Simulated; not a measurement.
# A convergence test on TePb (Fm-3m): k mesh of the hybrid

Wanted: the cheapest k mesh of the hybrid that holds the HSE06 gap of TePb (Fm-3m).

Calculated with an electronic-structure code; DFT, HSE06, plane waves, PAW.

Most raw output is cut from this account.

## 1. The starting structure

It takes space group Fm-3m (No. 225, cubic). Conventional cell: a = 6.462 Å, b = 6.462 Å, c = 6.462 Å, α = 90.00°, β = 90.00°, γ = 90.00°. Te has 6 Pb at 3.23 Å nearest. Pb has 6 Te at 3.23 Å nearest. Farther neighbours and most contacts between anions are not listed.

The cell and positions come from the Crystallography Open Database and are kept as given unless a step says otherwise. Spin-orbit coupling is left out unless a step names it. The default PAW set here is soft_2. Its files were made with PBE.

## 2. k mesh of the hybrid: 2×2×2

The input, input.yaml:

```yaml
crystal:
  lattice:
    - [0.0, 3.231, 3.231]
    - [3.231, 0.0, 3.231]
    - [3.231, 3.231, 0.0]
  atoms:
    - { symbol: Te, position: [0.5, 0.5, 0.5] }
    - { symbol: Pb, position: [0.0, 0.0, 0.0] }
kpoints:
  mp_grid: { grid: [2, 2, 2] }
  band_path:
    path:
      - [0.0, 0.0, 0.0]
      - [0.5, 0.0, 0.5]
      - [0.625, 0.25, 0.625]
      - [0.375, 0.375, 0.75]
      - [0.5, 0.5, 0.5]
      - [0.5, 0.25, 0.75]
    npoints: 1
hamiltonian:
  xc: hse06
scf:
  occupations: { method: fixed }
  n_extra_bands: 4
output:
  eigenvalues: true
```

Launch:

```sh
$ dft run input.yaml --threads 3 --pin off --max-ram 92160MiB --backend cuda --events-out ev --progress --plain --runs-dir out --devices 1 --max-vram 13GiB
```

The job ended after 7.2 s (1 × NVIDIA H100 80GB HBM3 (shared by 6 runs) with 3 threads of AMD EPYC 7R13 (Zen 3), shared host; peak memory 1 GiB; 7.8 s of CPU time).

Numbers from this step:

| Item | Value |
| --- | --- |
| gap | 1.221 eV |
| valence top at | L |
| conduction bottom at | L |
| least direct gap | 1.221 eV |
| exact-exchange fraction | 0.25 |

The gap is direct, at (0.500, 0.500, 0.500).

## 3. k mesh of the hybrid: 4×4×4

Edit input.yaml of step 2 so:

```diff
@@ -9,3 +9,3 @@
 kpoints:
-  mp_grid: { grid: [2, 2, 2] }
+  mp_grid: { grid: [4, 4, 4] }
   band_path:
```

Wall time 11 s (1 × NVIDIA H100 80GB HBM3 (shared by 6 runs) with 3 threads); peak memory 1.1 GiB; 17 s of CPU time.

This step gave:

```
gap                  : 1.118 eV
valence top at       : L
conduction bottom at : L
least direct gap     : 1.118 eV
```

The gap is 1.118 eV, −0.102 eV from the run before at this level.

## 4. k mesh of the hybrid: 6×6×6

Edit input.yaml of step 3 so:

```diff
@@ -9,3 +9,3 @@
 kpoints:
-  mp_grid: { grid: [4, 4, 4] }
+  mp_grid: { grid: [6, 6, 6] }
   band_path:
```

It took 14 s on 1 × NVIDIA H100 80GB HBM3 (shared by 6 runs) with 3 threads; peak memory 1.3 GiB.

Numbers from this step:

- gap: 1.115 eV
- valence top at: L
- conduction bottom at: L
- least direct gap: 1.115 eV

The gap is 1.115 eV, −0.004 eV from the run before at this level.

## 5. The series

Differences are against the last row; a negative gap means that bands overlap, and a run with a band path holds that path's time. Times are wall times on 1 × NVIDIA H100 80GB HBM3 (shared by 6 runs) with 3 threads of AMD EPYC 7R13 (Zen 3), shared host, good to a factor of about two.

```tsv
k mesh of the hybrid	gap (eV)	direct gap (eV)	gap error (eV)	energy error (meV/atom)	irreducible k	time
2×2×2	1.221	1.221	+0.106	+802.4	3	7.2 s
4×4×4	1.118	1.118	+0.004	+4.2	8	11 s
6×6×6	1.115	1.115	+0.000	+0.0	16	14 s
```

## 6. Results

| Item | Value |
| --- | --- |
| 2×2×2 | 1.221 eV |
| 4×4×4 | 1.118 eV |
| 6×6×6 | 1.115 eV |

What this shows: The gap holds to 0.02 eV from 4×4×4 on. At 2×2×2 the gap is off by +0.106 eV and the energy by +802 meV/atom. The gap is read over the mesh and added points near the edges, so meshes differ mainly through the density and, for a hybrid, the exchange operator.

[Paths, hosts, dates, memory and timing lines, banners, echoed tables and standing remarks are left out of the program output.]

[Logs are printed without paths, hosts, clocks, repeated set-up lines and the standing remarks that a program may print on its own settings, such as how far it seeks lower states.]

[Runs of the session that timed out or met a known fault of the program may be left out.]

[Cells called generated may have been cut or substituted from an entry of the Crystallography Open Database or the Materials Project.]

[Hosts, paths, dates, database ids (printed as entryN), source tags and the programs' standing remarks are cut or masked in the printed files.]
